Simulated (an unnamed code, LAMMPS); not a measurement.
# Hybrid functionals on rapidly quenched Si24Mg76 (at. %) (110 atoms)

Aim: see how levels and forces of rapidly quenched Si24Mg76 (at. %) (110 atoms) change from semilocal to hybrid functionals, and at what cost.

Program: the unnamed code. Level of theory: Kohn-Sham DFT, PBE, PAW (set soft_2), plane waves. Results are calculated unless marked as measured.

Most raw output is cut from this account.

## Step 1: Starting point

The cell holds 110 atoms: 26 Si and 84 Mg. Cell: a = 13.636 Å, b = 13.636 Å, c = 13.636 Å, α = 90.0°, β = 90.0°, γ = 90.0°. 110 atoms (26 Si, 84 Mg) placed at random at 1.75 g/cm³, melted at 2000 K for 10 ps at fixed volume with the MEAM Al-Si-Mg-Cu-Fe potential (Jelinek et al., Phys. Rev. B 85, 245102 (2012)). Quenched from 2000 K to 300 K at 5 K/ps and zero pressure, held 5 ps.

Before any run, some limits are plain. The quench rate of 5 K/ps is many orders above laboratory rates, so the cell is likely richer in defects and strain than a real sample. The starting topology of bonds comes from the classical model, and needn't be the one that DFT or experiment would give. Only the Γ point is sampled, in a cell whose shortest periodic width is 14 Å.

## Step 2: The classical run that made the cell

A classical potential makes the cell.

This step: classical MD, MEAM Al-Si-Mg-Cu-Fe potential (Jelinek et al., Phys. Rev. B 85, 245102 (2012)) (LAMMPS 22 Jul 2025 - Update 4).

in.lmp reads:

```
# melt-quench of Si26Mg84
units metal
atom_style atomic
boundary p p p
region box block 0 13.8036 0 13.8036 0 13.8036
create_box 2 box
mass 1 28.0850   # Si
mass 2 24.3050   # Mg
create_atoms 1 random 26 119203 NULL overlap 2.07 maxtry 2000
create_atoms 2 random 84 119210 NULL overlap 2.07 maxtry 2000
pair_style meam
pair_coeff * * library.meam AlS SiS MgS CuS FeS AlSiMgCuFe.meam SiS MgS
neigh_modify delay 0 every 1 check yes
thermo_style custom step time temp pe press density
thermo_modify norm yes
timestep 0.002
thermo 100
min_style cg
minimize 1e-4 1e-4 200 2000
reset_timestep 0
velocity all create 2000 119204 mom yes dist gaussian
fix lim all nve/limit 0.05
fix lan all langevin 2000 2000 0.2 119205 zero yes
thermo 500
run 1000 post no
unfix lim
unfix lan
thermo 833
fix md all nvt temp 2000 2000 0.2
run 5000 post no
unfix md
thermo 17000
fix md all npt temp 2000 300 0.2 iso 0 0 2
run 170000 post no
unfix md
thermo 1250
fix md all npt temp 300 300 0.2 iso 0 0 2
run 2500 post no
unfix md
write_dump all custom glass.dump id type xs ys zs modify sort id
```

Command:

```
> lmp -in in.lmp -log none -nocite
```

## Step 3: Plane-wave single point

This run is the reference for what follows, at a cutoff of 420 eV.

input.yaml reads:

```yaml
crystal:
  lattice:
    - [13.63599, 0.0, 0.0]
    - [0.0, 13.63599, 0.0]
    - [0.0, 0.0, 13.63599]
  atoms:
    - { symbol: Si, position: [0.70299, 0.045, 0.03829] }
    - { symbol: Si, position: [0.53773, 0.94667, 0.84923] }
    - { symbol: Si, position: [0.44605, 0.40877, 0.16538] }
    - { symbol: Si, position: [0.35184, 0.6164, 0.62943] }
    - { symbol: Si, position: [0.47756, 0.22869, 0.5554] }
    - { symbol: Si, position: [0.765, 0.21962, 0.26229] }
    - { symbol: Si, position: [0.90295, 0.43666, 0.01339] }
    - { symbol: Si, position: [0.04866, 0.67461, 0.5215] }
    - { symbol: Si, position: [0.87662, 0.82354, 0.79554] }
    - { symbol: Si, position: [0.53225, 0.88062, 0.63955] }
    - { symbol: Si, position: [0.13887, 0.30314, 0.0497] }
    - { symbol: Si, position: [0.30474, 0.39928, 0.40933] }
    - { symbol: Si, position: [0.36729, 0.12005, 0.88693] }
    - { symbol: Si, position: [0.47177, 0.61052, 0.44209] }
    - { symbol: Si, position: [0.01741, 0.05989, 0.53934] }
    - { symbol: Si, position: [0.18335, 0.62618, 0.25424] }
    - { symbol: Si, position: [0.71443, 0.66971, 0.09547] }
    - { symbol: Si, position: [0.27922, 0.46004, 0.01815] }
    - { symbol: Si, position: [0.83112, 0.76675, 0.46373] }
    - { symbol: Si, position: [0.27295, 0.98162, 0.12809] }
    - { symbol: Si, position: [0.19675, 0.72987, 0.89082] }
    - { symbol: Si, position: [0.66243, 0.3413, 0.84846] }
    - { symbol: Si, position: [0.96564, 0.37484, 0.33002] }
    - { symbol: Si, position: [0.10192, 0.34985, 0.71437] }
    - { symbol: Si, position: [0.88258, 0.83349, 0.18659] }
    - { symbol: Si, position: [0.83083, 0.44369, 0.60706] }
    - { symbol: Mg, position: [0.75125, 0.88724, 0.62581] }
    - { symbol: Mg, position: [0.15375, 0.04683, 0.37847] }
    - { symbol: Mg, position: [0.25627, 0.39322, 0.22116] }
    - { symbol: Mg, position: [0.98619, 0.71172, 0.3223] }
    - { symbol: Mg, position: [0.73455, 0.9975, 0.83995] }
    - { symbol: Mg, position: [0.57391, 0.1564, 0.91303] }
    - { symbol: Mg, position: [0.80268, 0.41089, 0.20697] }
    - { symbol: Mg, position: [0.69899, 0.53236, 0.76638] }
    - { symbol: Mg, position: [0.20452, 0.63815, 0.06043] }
    - { symbol: Mg, position: [0.24931, 0.30917, 0.85341] }
    - { symbol: Mg, position: [0.46696, 0.26616, 0.76945] }
    - { symbol: Mg, position: [0.28659, 0.22305, 0.63079] }
    - { symbol: Mg, position: [0.4944, 0.3044, 0.36132] }
    - { symbol: Mg, position: [0.72379, 0.96761, 0.39724] }
    - { symbol: Mg, position: [0.66098, 0.76313, 0.79759] }
    - { symbol: Mg, position: [0.39476, 0.62819, 0.94196] }
    - { symbol: Mg, position: [0.58494, 0.08284, 0.66985] }
    - { symbol: Mg, position: [0.16065, 0.10518, 0.9574] }
    - { symbol: Mg, position: [0.64412, 0.34334, 0.64388] }
    - { symbol: Mg, position: [0.54674, 0.66208, 0.62785] }
    - { symbol: Mg, position: [0.7415, 0.69509, 0.28896] }
    - { symbol: Mg, position: [0.19772, 0.77016, 0.64979] }
    - { symbol: Mg, position: [0.78182, 0.34442, 0.43686] }
    - { symbol: Mg, position: [0.89483, 0.62392, 0.13717] }
    - { symbol: Mg, position: [0.92853, 0.02903, 0.7435] }
    - { symbol: Mg, position: [0.78861, 0.83989, 0.00107] }
    - { symbol: Mg, position: [0.90849, 0.47423, 0.80128] }
    - { symbol: Mg, position: [0.8702, 0.5536, 0.41529] }
    - { symbol: Mg, position: [0.80878, 0.08921, 0.55425] }
    - { symbol: Mg, position: [0.08645, 0.92041, 0.83143] }
    - { symbol: Mg, position: [0.911, 0.02053, 0.97802] }
    - { symbol: Mg, position: [0.38152, 0.80211, 0.5188] }
    - { symbol: Mg, position: [0.09401, 0.47385, 0.92469] }
    - { symbol: Mg, position: [0.32203, 0.17245, 0.42894] }
    - { symbol: Mg, position: [0.09495, 0.50187, 0.38811] }
    - { symbol: Mg, position: [0.16771, 0.16201, 0.20186] }
    - { symbol: Mg, position: [0.39976, 0.78306, 0.7721] }
    - { symbol: Mg, position: [0.53164, 0.58192, 0.0942] }
    - { symbol: Mg, position: [0.16373, 0.81235, 0.19419] }
    - { symbol: Mg, position: [0.00561, 0.78578, 0.99953] }
    - { symbol: Mg, position: [0.29856, 0.9208, 0.92366] }
    - { symbol: Mg, position: [0.34747, 0.25653, 0.06279] }
    - { symbol: Mg, position: [0.06486, 0.9814, 0.14278] }
    - { symbol: Mg, position: [0.49048, 0.40121, 0.96928] }
    - { symbol: Mg, position: [0.46898, 0.49438, 0.77097] }
    - { symbol: Mg, position: [0.45886, 0.44818, 0.53771] }
    - { symbol: Mg, position: [0.39348, 0.10963, 0.24238] }
    - { symbol: Mg, position: [0.21952, 0.01823, 0.58921] }
    - { symbol: Mg, position: [0.12749, 0.28111, 0.41575] }
    - { symbol: Mg, position: [0.93348, 0.92605, 0.36117] }
    - { symbol: Mg, position: [0.49701, 0.75715, 0.29906] }
    - { symbol: Mg, position: [0.00028, 0.25956, 0.88792] }
    [... 26 atom lines left out ...]
    - { symbol: Mg, position: [0.86835, 0.66335, 0.62961] }
    - { symbol: Mg, position: [0.6242, 0.78484, 0.46765] }
    - { symbol: Mg, position: [0.23701, 0.44541, 0.58768] }
    - { symbol: Mg, position: [0.47914, 0.01798, 0.04852] }
    - { symbol: Mg, position: [0.84244, 0.04821, 0.18564] }
    - { symbol: Mg, position: [0.6461, 0.16899, 0.45383] }
kpoints:
  mp_grid: { grid: [1, 1, 1] }
hamiltonian:
  xc: pbe
scf:
  occupations: { method: fermi_dirac, width: 0.1 }
output:
  forces: true
  stress: true
  populations: true
  dos:
    method: { smearing: { sigma: 0.08 } }
    de: 0.1
    projected: { site_lists: { Mg: [Mg], Si: [Si] } }
  eigenvalues: true
  write_density: true
  write_potential: true
  volumetric_format: npy
```

Command:

```
> dft run input.yaml --threads 8 --pin off --max-ram 15872MiB --backend cpu --events-out ev --progress --plain --runs-dir out
```

It took 42 s on 8 threads of Arm Neoverse V1, shared host; peak memory 3.7 GiB.

The run gave:

```
free energy                             : -178114.1804 eV
free energy per atom                    : -1619.2198 eV/atom
SCF cycles                              : 9
pressure                                : -1.965 GPa
r.m.s. force component                  : 0.2936 eV/Å
longest force                           : 1.19 eV/Å
Fermi energy                            : 5.556 eV
levels partly filled by over 2 per cent : 21
spilling of the projection              : 0.02961
```

The r.m.s. force component of 0.29 eV/Å and the pressure of -2.0 GPa set the scale for the differences below.

## Step 4: Functional r2SCAN (500 eV)

The meta-GGA r2SCAN uses the kinetic energy density as well as the density and its gradient. Besides, the cutoff goes from 420 to 500 eV.

This step: Kohn-Sham DFT, r2SCAN, PAW (set soft_2), plane waves (unnamed code).

Edit input.yaml of step 3 so:

```diff
@@ -10,3 +10,3 @@
 hamiltonian:
-  xc: pbe
+  xc: r2scan
 scf:
@@ -22,4 +22 @@
   eigenvalues: true
-  write_density: true
-  write_potential: true
-  volumetric_format: npy
```

Wall time 87 s (8 threads); peak memory 7.2 GiB; 11 min of CPU time.

Forces differ from the reference by 35 meV/Å r.m.s., 12 % of their size; the pressure by -0.79 GPa. It took 87 s and 10 cycles; the reference's time can't be set against it, since the two runs asked for unlike analyses.

## Step 5: Functional LDA

LDA has no gradient correction and tends to overbind.

This step: Kohn-Sham DFT, LDA, PAW (set soft_2), plane waves (unnamed code).

Edit input.yaml of step 4 so:

```diff
@@ -10,3 +10,3 @@
 hamiltonian:
-  xc: r2scan
+  xc: lda
 scf:
```

Run time: 39 s. Hardware: 8 threads; peak memory 3.5 GiB; 4.8 min of CPU time.

Forces differ from the reference by 38 meV/Å r.m.s., 13 % of their size; the pressure by -2.1 GPa.

## Step 6: Functional HSE06, support functions

HSE06 mixes in a quarter of exact exchange at short range, which counters self-interaction, at a higher cost. Besides, the basis becomes support functions.

This step: Kohn-Sham DFT, HSE06, PAW (set soft_2), localised support functions (medium) (unnamed code).

input.yaml, the sections that differ from step 5:

```yaml
hamiltonian:
  xc: hse06
scf:
  occupations: { method: fermi_dirac, width: 0.1 }
  eigensolver: { kind: { support_functions: { accuracy: medium } } }
  max_iter: 150
output:
  forces: true
  stress: true
  populations: true
  dos:
    method: { smearing: { sigma: 0.08 } }
    de: 0.1
    projected: { site_lists: { Mg: [Mg], Si: [Si] } }
# crystal, kpoints: as in step 5
```

The job ended after 8.1 min (8 threads; peak memory 12 GiB; 64 min of CPU time).

The program notes that the band table was not solved further than the SCF left it and it switched symmetry off. Further notices: coarse exchange grid error.

Keys that differ from the reference: hamiltonian.xc = "hse06", support_functions.accuracy = "medium" and scf.max_iter = 150.

Forces differ from the reference by 36 meV/Å r.m.s., 12 % of their size; the pressure by -0.51 GPa. It took 8.1 min and 12 cycles; the reference's time can't be set against it, since the two runs asked for unlike analyses. The two runs also began from different starting densities, which bears on cycles and time.

## Step 7: Functional PBEsol

PBEsol restores the gradient expansion of exchange for slowly varying densities and usually gives shorter bonds in solids than PBE.

This step: Kohn-Sham DFT, PBEsol, PAW (set soft_2), plane waves (unnamed code).

input.yaml, the sections that differ from step 6:

```yaml
hamiltonian:
  xc: pbesol
scf:
  occupations: { method: fermi_dirac, width: 0.1 }
output:
  forces: true
  stress: true
  populations: true
  dos:
    method: { smearing: { sigma: 0.08 } }
    de: 0.1
    projected: { site_lists: { Mg: [Mg], Si: [Si] } }
  eigenvalues: true
# crystal, kpoints: as in step 6
```

It took 39 s on 8 threads; peak memory 3.7 GiB; 4.9 min of CPU time.

Forces differ from the reference by 13 meV/Å r.m.s., 4.3 % of their size; the pressure by -0.85 GPa.

## Step 8: What each setting buys

Differences are against the plane-wave reference (Kohn-Sham DFT, PBE, PAW (set soft_2), plane waves), whose r.m.s. force component is 0.294 eV/Å. Times are for 8 threads of Arm Neoverse V1, shared host. The reference's time includes grids, which some other runs skip.

```csv
run,"Δ force, r.m.s. (meV/Å)",share of r.m.s. force (%),Δ pressure (GPa),cycles,time,host memory (GiB)
reference,-,-,-,9,42 s,3.7
functional r2SCAN (500 eV),35.0,11.9,-0.786,10,87 s,7.2
functional LDA,38.2,13.0,-2.06,9,39 s,3.5
"functional HSE06, support functions",35.8,12.2,-0.506,12,8.1 min,12
functional PBEsol,12.8,4.35,-0.852,9,39 s,3.7
```

## Step 9: The reference in detail

The comparisons rest on this run, so its electronic structure is set out here.

Neighbours are counted within 3.73 Å (Mg-Mg), 3.35 Å (Mg-Si), cutoffs set anew for this text.

Length of the force by element and coordination:

```csv
element,coordination,atoms,mean length of the force (eV/Å),spread,least,most
Mg,all,84,0.450,0.203,0.148,1.05
Mg,8,2,0.713,0.291,0.421,1.00
Mg,9,17,0.415,0.187,0.220,0.943
Mg,10,22,0.551,0.226,0.177,1.05
Mg,11,25,0.422,0.166,0.174,0.862
Mg,12,18,0.370,0.141,0.148,0.627
Si,all,26,0.479,0.277,0.089,1.19
Si,7,2,0.646,0.238,0.408,0.884
Si,8,8,0.580,0.247,0.269,0.977
Si,9,13,0.463,0.271,0.199,1.19
Si,10,2,0.117,0.0283,0.089,0.146
Si,11,1,0.278,0,0.278,0.278
```

Density of states as counts of states in windows of 1 eV (from the Fermi level), total and the larger projections:

```csv
from (eV),to (eV),total,Mg s,Si p,Si s
-14,-10,0.0,0.0,0.0,0.0
-10,-9,1.9,0.8,0.0,1.0
-9,-8,16.3,5.5,0.5,10.1
-8,-7,28.5,6.1,1.0,21.0
-7,-6,5.4,0.7,0.5,4.2
-6,-5,8.2,5.4,2.2,0.5
-5,-4,33.4,16.2,13.7,2.9
-4,-3,44.5,18.2,22.0,2.4
-3,-2,36.2,13.2,18.0,1.5
-2,-1,49.9,11.9,28.1,2.1
-1,0,46.1,14.4,17.1,1.6
0,1,53.9,17.8,12.0,1.2
1,2,52.7,14.2,10.1,0.8
2,3,58.0,11.1,7.6,0.7
```

The curve was stored every 0.100 eV, coarse against its broadening of 0.08 eV, so these counts are rough.

The stored curve holds about 270 of the 944 electrons; the rest, give or take the few that broadening carries across the Fermi level, lie in deeper levels below its range.

The levels nearest the highest filled one (over half full), pooled over k-points and spins:

```csv
level less the highest filled one (eV),occupation
-0.164,1.77
-0.105,1.63
-0.0729,1.52
-0.0542,1.45
-0.0254,1.32
0,1.21
0.0675,0.872
0.126,0.6
0.159,0.471
0.174,0.421
0.207,0.32
0.211,0.309
```

[end of part 1 of 2]

[Logs are printed without paths, hosts, clocks, repeated set-up lines and the standing remarks that a program may print on its own settings, such as how far it seeks lower states.]

[Hosts, paths, dates, database ids (printed as entryN), source tags and the programs' standing remarks are cut or masked in the printed files.]
